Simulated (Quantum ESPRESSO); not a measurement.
# BaO (Fm-3m): potentials for phonons

Wanted: the same phonon run on BaO (Fm-3m) at several levels.

Program: Quantum ESPRESSO 7.5. Level of theory: DFT LDA, scalar-relativistic, plane waves, PseudoDojo norm-conserving pseudopotentials. Results are calculated unless marked as measured.

This is a report of a sequence of runs, with most program output left out.

The database entry behind the starting cell differs from later determinations by our own check (about 0.7 % short), so it need not match the best structure at ambient conditions.

## 1. The structure

It takes space group Fm-3m (No. 225, cubic). The conventional cell has a = 5.500 Å, b = 5.500 Å, c = 5.500 Å, α = 90.00°, β = 90.00°, γ = 90.00°. Ba has 6 O at 2.75 Å nearest. Nearest to O lie 6 Ba at 2.75 Å. Farther neighbours and most contacts between anions are not listed.

## 2. A probe with smearing

Before anything dear is run, a loose run with smearing shows whether this is a metal and how far the cell is from rest.

probe.in

```
&control
   calculation = 'scf'
   prefix = 'x'
   outdir = './tmp'
   pseudo_dir = './pseudo'
   tprnfor = .true.
   tstress = .true.
   verbosity = 'high'
/
&system
   ibrav = 2
   celldm(1) = 10.39349369
   nat = 2
   ntyp = 2
   ecutwfc = 84.0
   occupations = 'smearing'
   smearing = 'gaussian'
   degauss = 0.01
/
&electrons
   conv_thr = 1.0d-07
   mixing_beta = 0.7
   electron_maxstep = 100
/
ATOMIC_SPECIES
 Ba    137.3270  Ba.upf
 O      15.9990  O.upf
ATOMIC_POSITIONS crystal
 Ba     0.000000000   0.000000000   0.000000000
 O      0.500000000   0.500000000   0.500000000
K_POINTS automatic
 6 6 6 0 0 0
```

Run with:

```
$ OMP_NUM_THREADS=1 mpirun -n 4 pw.x -nk 4 -in probe.in > probe.out
```

It took 4.3 s on 4 MPI ranks of Arm Neoverse V1, shared host.

Numbers from this step:

- volume per atom: 20.80 Å³
- pressure: -2.134 GPa
- gap on the k-mesh: 1.800 eV

A gap of 1.8 eV opens on this mesh, so the crystal is taken as an insulator; the start stands at -2.1 GPa.

## 3. Relaxation

Frequencies change by per cents with a per cent of volume, so the structure is first brought to rest at this level of theory.

relax.in

```
&control
   calculation = 'vc-relax'
   prefix = 'x'
   outdir = './tmp'
   pseudo_dir = './pseudo'
   tprnfor = .true.
   tstress = .true.
   forc_conv_thr = 2.0d-05
   etot_conv_thr = 1.0d-07
   nstep = 40
/
&system
   ibrav = 2
   celldm(1) = 10.39349369
   nat = 2
   ntyp = 2
   ecutwfc = 84.0
   occupations = 'fixed'
   nbnd = 10
/
&electrons
   conv_thr = 1.0d-11
   mixing_beta = 0.7
   electron_maxstep = 100
/
&ions
/
&cell
   press_conv_thr = 0.2
/
ATOMIC_SPECIES
 Ba    137.3270  Ba.upf
 O      15.9990  O.upf
ATOMIC_POSITIONS crystal
 Ba     0.000000000   0.000000000   0.000000000
 O      0.500000000   0.500000000   0.500000000
K_POINTS automatic
 10 10 10 0 0 0
```

Run with:

```
$ OMP_NUM_THREADS=1 mpirun -n 4 pw.x -nk 4 -in relax.in > relax.out
```

The job ended after 54 s (4 MPI ranks; 3.6 min of CPU time).

Step by step:

| step | energy less that of the first step (eV) | largest force (eV/Å) | pressure (GPa) | volume (Å³) |
| --- | --- | --- | --- | --- |
| 1 | 0.0000 | 0.0000 | -2.12 | 41.59 |
| 2 | -0.0048 | 0.0000 | -1.28 | 41.15 |
| 3 | -0.0073 | 0.0000 | 0.07 | 40.48 |
| 4 | -0.0073 | 0.0000 | 0.00 | 40.51 |
| 5 | -0.0073 | 0.0000 | 0.00 | 40.51 |
| 6 | -0.0072 | 0.0000 | -0.01 | 40.51 |

| conventional cell, symmetrised | before | after | change |
| --- | --- | --- | --- |
| a (Å) | 5.500 | 5.452 | -0.9 % |
| b (Å) | 5.500 | 5.452 | -0.9 % |
| c (Å) | 5.500 | 5.452 | -0.9 % |
| volume (Å³/atom) | 20.80 | 20.26 | -2.6 % |

The relaxed structure:

```xyz
2
Lattice="-2.7260 0.0000 2.7260 0.0000 2.7260 2.7260 -2.7260 2.7260 0.0000" Properties=species:S:1:pos:R:3 pbc="T T T"
Ba    0.0000    0.0000    0.0000
O    -2.7260    2.7260    2.7260
```

The last row of the table of steps is pw.x's closing run on a basis chosen anew for the final cell, so its energy can jump.

This step gave:

```
volume per atom   : 20.26 Å³
pressure          : -0.009 GPa
gap on the k-mesh : 1.697 eV
```

The volume changes by -2.6 % from the cell with which this run began.

## 4. Ground state

Perturbation theory inherits every error of the wavefunctions, so the threshold is set near the limit of the arithmetic. With a gap, occupations are fixed, which also allows the response to an electric field.

scf.in

```
&control
   calculation = 'scf'
   prefix = 'x'
   outdir = './tmp'
   pseudo_dir = './pseudo'
   tprnfor = .true.
   tstress = .true.
/
&system
   ibrav = 2
   celldm(1) = 10.30262892
   nat = 2
   ntyp = 2
   ecutwfc = 84.0
   occupations = 'fixed'
   nbnd = 10
/
&electrons
   conv_thr = 1.0d-12
   mixing_beta = 0.7
   electron_maxstep = 100
/
ATOMIC_SPECIES
 Ba    137.3270  Ba.upf
 O      15.9990  O.upf
ATOMIC_POSITIONS crystal
 Ba     0.000000000   0.000000000   0.000000000
 O      0.500000000   0.500000000   0.500000000
K_POINTS automatic
 12 12 12 0 0 0
```

Run with:

```
$ OMP_NUM_THREADS=1 mpirun -n 4 pw.x -nk 4 -in scf.in > scf.out
```

Wall time 23 s (4 MPI ranks).

The cell stands at -0.009 GPa, close enough for phonons.

## 5. Zone-centre response

At q = 0 one unit cell holds all displacements; symmetry groups them into irreducible representations that are solved one by one. The response to a field gives ε∞ and the Born charges, which polar modes need.

ph.in

```
phonons
&inputph
   prefix = 'x'
   outdir = './tmp'
   fildyn = 'g.dyn'
   tr2_ph = 1.0d-18
   epsil = .true.
/
0.000000000000 0.000000000000 0.000000000000
```

Run with:

```
$ OMP_NUM_THREADS=1 mpirun -n 4 ph.x -nk 4 -in ph.in > ph.out
```

Elapsed: 5.4 min, on 4 MPI ranks.

This step gave:

* miss of the charge sum rule: 1.70e-4 e
* largest acoustic frequency at the zone centre before the sum rule: 0.98 cm⁻¹
* highest optical zone-centre mode (no LO-TO term): 97.94 cm⁻¹
* lowest optical zone-centre mode: 97.94 cm⁻¹
* mean high-frequency dielectric constant: 4.329
* largest Born charge in size (third of the trace): 2.796 e

Born charge (rows field, columns displacement), before the sum rule (e), principal values of the symmetric part by kind of site:

```csv
atom,atoms with these values,low,middle,high,mean
Ba1,1,2.80,2.80,2.80,2.80
O2,1,-2.80,-2.80,-2.80,-2.80
```

In full for O2:

```
-2.80  0.00  0.00
 0.00 -2.80  0.00
 0.00  0.00 -2.80
```

High-frequency dielectric tensor:

```
4.33 0.00 0.00
0.00 4.33 0.00
0.00 0.00 4.33
```

The acoustic modes at Γ come out as far as 1.0 cm⁻¹ from zero, where they should vanish, a small numerical error; the Born charges miss their sum rule by 1.7e-4 e, which is good.

## 6. Zone-centre analysis

A rigid shift of the crystal must cost nothing, but grids and finite bases break this; the acoustic sum rule is imposed before the matrix is diagonalised again. With Born charges the intensities follow, and the static dielectric tensor.

dynmat.in

```
&input
   fildyn = 'g.dyn'
   asr = 'simple'
   fileig = 'dynmat.eig'
   lperm = .true.
/
```

Run with:

```
$ dynmat.x -in dynmat.in > dynmat.out
```

Elapsed: 0.45 s, on 1 thread.

Numbers from this step:

| Item | Value |
| --- | --- |
| highest optical zone-centre mode (no LO-TO term) | 97.89 cm⁻¹ |
| lowest optical zone-centre mode | 97.89 cm⁻¹ |
| mean static dielectric constant | 73.49 |

Unit eigenvectors of the mass-weighted matrix after the sum rule; no LO-TO term. Modes at Γ, with each element's share of the kinetic energy:

```
mode  frequency (cm⁻¹)  symmetry  Ba %  O %
   1               0.0  acoustic    90   10
   2               0.0  acoustic    90   10
   3               0.0  acoustic    90   10
   4              97.9       T1u    10   90
   5              97.9       T1u    10   90
   6              97.9       T1u    10   90
```

Displacements in mode 6 (97.9 cm⁻¹), the largest set to 1:
```
Ba1  0.00  0.00 -0.12
O2   0.00  0.00  1.00
```

Degenerate modes summed, no LO-TO term. Infrared lines, with heights relative to the strongest:

```csv
position (cm⁻¹),lines merged,label,"IR intensity, relative"
98,3,T1u,100
```

Static dielectric tensor (ions relaxed, fixed cell):

```
73.49  0.00  0.00
 0.00 73.49  0.00
 0.00  0.00 73.49
```

The rule moves no optical mode by more than 0.1 cm⁻¹.

## 7. Modes along a direction of q (1 0 0)

A longitudinal polar mode sets up a macroscopic field that stiffens it; the term hangs on the direction from which q goes to zero.

dynmat.in

```
&input
   fildyn = 'g.dyn'
   asr = 'simple'
   fileig = 'dynmat.eig'
   q(1) = 1.0
   q(2) = 0.0
   q(3) = 0.0
/
```

Run with:

```
$ dynmat.x -in dynmat.in > dynmat.out
```

The job ended after 0.45 s (1 thread).

Numbers from this step:

| Item | Value |
| --- | --- |
| highest mode moved by the LO-TO term | 403.4 cm⁻¹ |

Zone-centre frequencies as printed; negative means imaginary. Modes:

| mode | frequency (cm⁻¹) |
| --- | --- |
| 1 | 0 |
| 2 | 0 |
| 3 | 0 |
| 4 | 97.89 |
| 5 | 97.89 |
| 6 | 403.4 |

The field moves one mode, from 98 to 403 cm⁻¹; the others stay.

## 8. Relaxation, LDA, JTH PAW

Each level has its own equilibrium cell, and frequencies belong to that cell.

The potential files change with the level, under the same file names as before.

This step: DFT LDA, scalar-relativistic, plane waves, JTH PAW pseudopotentials (Quantum ESPRESSO 7.5).

Edit relax.in of step 3 so:

```diff
@@ -13,6 +13,7 @@
    ibrav = 2
-   celldm(1) = 10.39349369
+   celldm(1) = 10.30262892
    nat = 2
    ntyp = 2
-   ecutwfc = 84.0
+   ecutwfc = 50.0
+   ecutrho = 250.0
    occupations = 'fixed'
```

Run with:

```
$ OMP_NUM_THREADS=1 mpirun -n 4 pw.x -nk 4 -in relax.in > relax.out
```

It took 30 s on 4 MPI ranks; 2 min of CPU time.

Step by step:

| step | energy less that of the first step (eV) | largest force (eV/Å) | pressure (GPa) | volume (Å³) |
| --- | --- | --- | --- | --- |
| 1 | 0.0000 | 0.0000 | 0.64 | 40.51 |
| 2 | -0.0004 | 0.0000 | 0.35 | 40.64 |
| 3 | -0.0006 | 0.0000 | 0.05 | 40.79 |
| 4 | -0.0006 | 0.0000 | 0.00 | 40.81 |
| 5 | -0.0006 | 0.0000 | 0.00 | 40.81 |
| 6 | -0.0010 | 0.0000 | -0.01 | 40.81 |

| conventional cell, symmetrised | before | after | change |
| --- | --- | --- | --- |
| a (Å) | 5.452 | 5.465 | +0.2 % |
| b (Å) | 5.452 | 5.465 | +0.2 % |
| c (Å) | 5.452 | 5.465 | +0.2 % |
| volume (Å³/atom) | 20.26 | 20.41 | +0.7 % |

The relaxed structure:

```
CELL_PARAMETERS angstrom
-2.73269 0.00000 2.73269
0.00000 2.73269 2.73269
-2.73269 2.73269 0.00000
ATOMIC_POSITIONS crystal
Ba 0.00000 0.00000 0.00000
O 0.50000 0.50000 0.50000
```

Numbers from this step:

- volume per atom: 20.41 Å³
- pressure: -0.006000 GPa
- gap on the k-mesh: 1.708 eV

The volume changes by +0.7 % from the cell with which this run began.

## 9. Ground state, LDA, JTH PAW

Edit scf.in of step 4 so:

```diff
@@ -10,6 +10,7 @@
    ibrav = 2
-   celldm(1) = 10.30262892
+   celldm(1) = 10.32805292
    nat = 2
    ntyp = 2
-   ecutwfc = 84.0
+   ecutwfc = 50.0
+   ecutrho = 250.0
    occupations = 'fixed'
```

Run with:

```
$ OMP_NUM_THREADS=1 mpirun -n 4 pw.x -nk 4 -in scf.in > scf.out
```

It took 11 s on 4 MPI ranks.

## 10. Linear response at Γ, LDA, JTH PAW

It starts from a fresh copy of the ground state of step 9.

ph.in is that of step 5.

Run with:

```
$ OMP_NUM_THREADS=1 mpirun -n 4 ph.x -nk 4 -in ph.in > ph.out
```

Run time: 2.4 min. Hardware: 4 MPI ranks.

Numbers from this step:

| Quantity | Value |
| --- | --- |
| miss of the charge sum rule | 0.001330 e |
| largest acoustic frequency at the zone centre before the sum rule | -0.31 cm⁻¹ |
| highest optical zone-centre mode (no LO-TO term) | 108.8 cm⁻¹ |
| lowest optical zone-centre mode | 108.8 cm⁻¹ |
| mean high-frequency dielectric constant | 4.364 |
| largest Born charge in size (third of the trace) | 2.793 e |

Born charge (rows field, columns displacement), before the sum rule (e), principal values of the symmetric part by kind of site:

```csv
atom,atoms with these values,low,middle,high,mean
Ba1,1,2.79,2.79,2.79,2.79
O2,1,-2.79,-2.79,-2.79,-2.79
```

In full for Ba1:

```
2.79 0.00 0.00
0.00 2.79 0.00
0.00 0.00 2.79
```

The acoustic modes at Γ come out as far as 0.3 cm⁻¹ from zero, where they should vanish, a small numerical error; the Born charges miss their sum rule by 0.0013 e, which is good.

## 11. Modes with the sum rule, LDA, JTH PAW

dynmat.in

```
&input
   fildyn = 'g.dyn'
   asr = 'simple'
   fileig = 'dynmat.eig'
   lperm = .true.
/
```

Run with:

```
$ dynmat.x -in dynmat.in > dynmat.out
```

The job ended after 0.45 s (1 thread).

Numbers from this step:

```
mean static dielectric constant : 59.79
```

Unit eigenvectors of the mass-weighted matrix after the sum rule; no LO-TO term. Modes at Γ, with each element's share of the kinetic energy:

```
mode  frequency (cm⁻¹)  symmetry  Ba %  O %
   1               0.0  acoustic    90   10
   2               0.0  acoustic    90   10
   3               0.0  acoustic    90   10
   4             108.8       T1u    10   90
   5             108.8       T1u    10   90
   6             108.8       T1u    10   90
```

With LDA and JTH PAW the highest optical mode lies at 109 cm⁻¹, +11.2 % from the first level, in a cell 0.7 % larger.

## 12. All levels side by side

Simple sum rule. Levels:

```csv
functional,potentials,ecutwfc (Ry),k mesh,volume (Å³/atom),pressure (GPa),gap (eV),optical mode 1 (cm⁻¹),optical mode 2 (cm⁻¹),optical mode 3 (cm⁻¹),mean ε∞,CPU time (s)
LDA,PseudoDojo norm-conserving,84,12x12x12,20.26,-0.01,1.697,97.89,97.89,97.89,4.329,1393
LDA,JTH PAW,50,12x12x12,20.41,-0.01,1.708,108.8,108.8,108.8,4.364,624.8
```

## 13. What came out

```yaml
space_group_after_relaxation: Fm-3m
volume_per_atom: 20.3 Å³
gap_on_the_k_mesh: 1.70 eV
highest_optical_zone_centre_mode_no_lo_to_term: 97.9 cm⁻¹
highest_mode_moved_by_the_lo_to_term: 403.4 cm⁻¹
mean_high_frequency_dielectric_constant: 4.33
largest_born_charge_in_size_third_of_the_trace: 2.80 e
mean_static_dielectric_constant: 73.5
imaginary_optical_modes_at_the_zone_centre_first_level_no_q_mesh_in_this_session: none
highest_listed_optical_mode_lda_with_pseudodojo_nc: 97.89 cm⁻¹
highest_listed_optical_mode_lda_with_jth_paw: 108.8 cm⁻¹
```

Counted from their means, the levels span 0.7 % in volume and 10.6 % in the highest listed mode, with one functional throughout. Left out of this account: PBE+D3(BJ) with GBRV ultrasoft, since it is gradient-corrected and no frozen-mode check or second program bears its response out; PBE with PseudoDojo NC, since it is gradient-corrected and no frozen-mode check or second program bears its response out; Wu-Cohen GGA with GBRV ultrasoft, since it is gradient-corrected and no frozen-mode check or second program bears its response out; vdW-DF-cx with GBRV ultrasoft, since it is gradient-corrected and no frozen-mode check or second program bears its response out. What is said of the levels holds for those shown. At the LDA level the optical modes of BaO (Fm-3m) at the zone centre (no LO-TO term) lie at 98 cm⁻¹. Along the directions run, the highest mode that the macroscopic field moves lies at 403 cm⁻¹. Lattice motion raises the mean dielectric constant from 4.329 to 73.49. The Born charge of O is -2.796 e against a formal charge of -2: displacements drive charge along the bonds, a mark of mixed ionic and covalent bonding and of large LO-TO splittings. The Lyddane-Sachs-Teller relation holds: (ωLO/ωTO)² is 16.98 and ε₀/ε∞ is 16.98. These are harmonic frequencies at zero temperature: anharmonic shifts and linewidths and thermal expansion are left out. Spin-orbit coupling is left out, which can matter for the heavy elements here. The published file for Ba has no f projectors, which tends to make oxide cells too large.

[Host names and launcher messages were left out of these logs when they were recorded.]

[Logs are printed without paths, hosts, clocks, repeated set-up lines and the standing remarks that a program may print on its own settings, such as how far it seeks lower states.]

[Hosts, paths, dates, database ids (printed as entryN), source tags and the programs' standing remarks are cut or masked in the printed files.]
